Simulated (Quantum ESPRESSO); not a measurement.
# Te2Pt (Moncheite): phonons by level of theory, part 2 of 2

Aim: how far do the phonons of Te2Pt (Moncheite) hang on the functional and the potentials?

Quantum ESPRESSO 7.5; DFT LDA, scalar-relativistic, plane waves, GBRV ultrasoft pseudopotentials.

So far, frequency from the forces (cm⁻¹): step 11 (a frozen mode, PBE, GBRV ultrasoft) 165; step 12 (mode 4) 100.

The database entry behind the starting cell differs from later determinations by our own check (about 0.4 % short, ideal inner coordinate), so it need not match the best structure at ambient conditions.

## (15) Zone-centre response, PBEsol, GBRV ultrasoft

It starts from a fresh copy of the ground state of step 14.

Contents of ph.in:

```
phonons
&INPUTPH
  prefix       = 'x'
  outdir       = './tmp'
  fildyn       = 'g.dyn'
  tr2_ph       = 1.0d-18
  alpha_mix(1) = 0.4
  nmix_ph      = 8
/
0.000000000000 0.000000000000 0.000000000000
```

Command:

```
$ OMP_NUM_THREADS=1 mpirun -n 4 ph.x -nk 4 -in ph.in > ph.out
```

Wall time 8.9 min (4 MPI ranks of Arm Neoverse V2, shared host); 35 min of CPU time.

Numbers from this step:

| Property | Result |
| --- | --- |
| largest acoustic frequency at the zone centre before the sum rule | -8.11 cm⁻¹ |
| highest optical zone-centre mode (no LO-TO term) | 173.3 cm⁻¹ |
| lowest optical zone-centre mode | 106.8 cm⁻¹ |

The acoustic modes at Γ come out as far as 8.1 cm⁻¹ from zero, where they should vanish, a small numerical error.

## (16) Modes with the sum rule, PBEsol, GBRV ultrasoft

Contents of dynmat.in:

```
&INPUT
  fildyn = 'g.dyn'
  asr    = 'crystal'
  fileig = 'dynmat.eig'
/
```

Command:

```
$ dynmat.x -in dynmat.in > dynmat.out
```

It took 0.47 s on 1 thread.

This step gave:

```yaml
highest_optical_zone_centre_mode_no_lo_to_term: 173.2 cm⁻¹
```

Unit eigenvectors of the mass-weighted matrix after the sum rule; no LO-TO term. The modes at Γ (shares of kinetic energy by element, %):

| mode | frequency (cm⁻¹) | symmetry | Te % | Pt % |
| --- | --- | --- | --- | --- |
| 1 | 0.0 | acoustic | 57 | 43 |
| 2 | 0.0 | acoustic | 57 | 43 |
| 3 | 0.0 | acoustic | 57 | 43 |
| 4 | 106.8 | Eg | 100 | 0 |
| 5 | 106.8 | Eg | 100 | 0 |
| 6 | 153.5 | A1g | 100 | 0 |
| 7 | 163.2 | A2u | 43 | 57 |
| 8 | 173.2 | Eu | 43 | 57 |
| 9 | 173.2 | Eu | 43 | 57 |

With PBEsol and GBRV ultrasoft the highest optical mode lies at 173 cm⁻¹, -2.1 % from the first level, in a cell 1.9 % larger.

## (17) A frozen mode, PBEsol, GBRV ultrasoft

Contents of frozen.in:

```
&CONTROL
  calculation = 'scf'
  prefix      = 'x'
  outdir      = './tmp'
  pseudo_dir  = './pseudo'
  tprnfor     = .true.
/
&SYSTEM
  ibrav       = 4
  celldm(1)   = 7.66433086
  celldm(3)   = 1.26017783
  nat         = 3
  ntyp        = 2
  ecutwfc     = 40.0
  ecutrho     = 240.0
  occupations = 'smearing'
  smearing    = 'mv'
  degauss     = 0.02
/
&ELECTRONS
  conv_thr         = 1.0d-11
  mixing_beta      = 0.7
  electron_maxstep = 100
/
ATOMIC_SPECIES
 Te    127.6000  Te.upf
 Pt    195.0840  Pt.upf
ATOMIC_POSITIONS crystal
 Te     0.331067796   0.663401789   0.265198048
 Te     0.664401129   0.330068455   0.734801952
 Pt     0.002963474   0.004270564   0.000000000
K_POINTS automatic
 12 12 8 0 0 0
```

Command:

```
$ OMP_NUM_THREADS=1 mpirun -n 4 pw.x -nk 4 -in frozen.in > frozen.out
```

Wall time 77 s (4 MPI ranks); 5.1 min of CPU time.

This step gave:

* frequency from the forces: 173.6 cm⁻¹
* frequency from linear response: 173.2 cm⁻¹

The forces give 173.6 cm⁻¹ against 173.2 cm⁻¹ from linear response after the sum rule.

## (18) A frozen mode, PBEsol, GBRV ultrasoft

frozen.in, as its differences from that of step 17:

```diff
@@ -28,5 +28,5 @@
 ATOMIC_POSITIONS crystal
- Te     0.331067796   0.663401789   0.265198048
- Te     0.664401129   0.330068455   0.734801952
- Pt     0.002963474   0.004270564   0.000000000
+ Te     0.338831691   0.670266548   0.265198048
+ Te     0.661168309   0.329733452   0.734801952
+ Pt     0.000000000   0.000000000   0.000000000
 K_POINTS automatic
```

It took 72 s on 4 MPI ranks; 4.8 min of CPU time.

Read from the output:

| Quantity | Value |
| --- | --- |
| frequency from the forces | 108.1 cm⁻¹ |
| frequency from linear response | 106.8 cm⁻¹ |

The forces give 108.1 cm⁻¹ against 106.8 cm⁻¹ from linear response after the sum rule.

## (19) The ladder

Crystal sum rule. Levels:

| functional | potentials | ecutwfc (Ry) | k mesh | volume (Å³/atom) | pressure (GPa) | gap (eV) | optical mode 1 (cm⁻¹) | optical mode 2 (cm⁻¹) | optical mode 3 (cm⁻¹) | optical mode 4 (cm⁻¹) | optical mode 5 (cm⁻¹) | optical mode 6 (cm⁻¹) | mean ε∞ | CPU time (s) |
| --- | --- | --- | --- | --- | --- | --- | --- | --- | --- | --- | --- | --- | --- | --- |
| LDA | GBRV ultrasoft | 40 | 12x12x8 | 23.82 | -0.16 | 0 | 109.4 | 109.4 | 157.8 | 166.4 | 176.8 | 176.8 | – | 2130 |
| PBE | GBRV ultrasoft | 40 | 12x12x8 | 25.82 | -0.1 | 0 | 101.3 | 101.3 | 142.4 | 158.2 | 164.7 | 164.7 | – | 2371 |
| PBEsol | GBRV ultrasoft | 40 | 12x12x8 | 24.27 | -0.15 | 0 | 106.8 | 106.8 | 153.5 | 163.2 | 173.2 | 173.2 | – | 2214 |

## (20) What came out

| Property | Result |
| --- | --- |
| space group after relaxation | P-3m1 |
| volume per atom | 23.8 Å³ |
| highest optical zone-centre mode (no LO-TO term) | 176.8 cm⁻¹ |
| lowest optical zone-centre mode | 109.4 cm⁻¹ |
| imaginary optical modes at the zone centre, first level (no q mesh in this session) | none |
| highest listed optical mode, LDA with GBRV ultrasoft | 176.8 cm⁻¹ |
| highest listed optical mode, PBE with GBRV ultrasoft | 164.7 cm⁻¹ |
| highest listed optical mode, PBEsol with GBRV ultrasoft | 173.2 cm⁻¹ |

**Reading.** Counted from their means, the levels span 8.1 % in volume and 7.1 % in the highest listed mode. Levels with a larger cell give a softer mode. At the LDA level the optical modes of Te2Pt (Moncheite) at the zone centre run from 109 to 177 cm⁻¹. Of the 6 optical modes, 3 are Raman active alone and 3 are infrared active alone; inversion symmetry keeps the two sets apart. These are harmonic frequencies at zero temperature: anharmonic shifts and linewidths and thermal expansion are left out. Spin-orbit coupling is left out, which can matter for the heavy elements here. In a metal the frequencies hang on the k mesh and the smearing, most of all near Kohn anomalies.

Calculation against experiment:

| quantity | measured | LDA GBRV ultrasoft, Quantum ESPRESSO | PBE GBRV ultrasoft, Quantum ESPRESSO | PBEsol GBRV ultrasoft, Quantum ESPRESSO |
| --- | --- | --- | --- | --- |
| lattice constant a (Å) | 4.0257 | 4.033 (+0.2 %) | 4.103 (+1.9 %) | 4.056 (+0.7 %) |
| lattice constant c (Å) | 5.2235 | 5.074 (-2.9 %) | 5.313 (+1.7 %) | 5.111 (-2.2 %) |
| Raman mode, Eg (cm⁻¹) | 110 | 109 (-0.5 %) | 101 (-7.9 %) | 107 (-2.9 %) |
| Raman mode, A1g (cm⁻¹) | 157 | 158 (+0.5 %) | 142 (-9.3 %) | 154 (-2.2 %) |

Measured values from arxiv:1807.08227 (2018) and pmc:5557853 (2017).

**Verdict.** The lattice constant a is off by +0.2 % at LDA GBRV ultrasoft, Quantum ESPRESSO: good agreement. The lattice constant c is off by -2.9 % at LDA GBRV ultrasoft, Quantum ESPRESSO: a clear miss. Of the levels listed, nearest comes PBE GBRV ultrasoft, Quantum ESPRESSO (+1.7 %). The Raman mode is off by -0.5 % at LDA GBRV ultrasoft, Quantum ESPRESSO: good agreement. The Raman mode is off by +0.5 % at LDA GBRV ultrasoft, Quantum ESPRESSO: good agreement. The grades are ours: good and fair within 0.7 and 1.5 % for the lattice constant a, 0.8 and 2 % for the lattice constant c and 3 and 7 % for the Raman mode. For lattice constants and Raman mode the calculation has a static lattice, without zero-point motion or thermal expansion.

[Host names and launcher messages were left out of these logs when they were recorded.]

[Logs are printed without paths, hosts, clocks, repeated set-up lines and the standing remarks that a program may print on its own settings, such as how far it seeks lower states.]

[Hosts, paths, dates, database ids (printed as entryN), source tags and the programs' standing remarks are cut or masked in the printed files.]
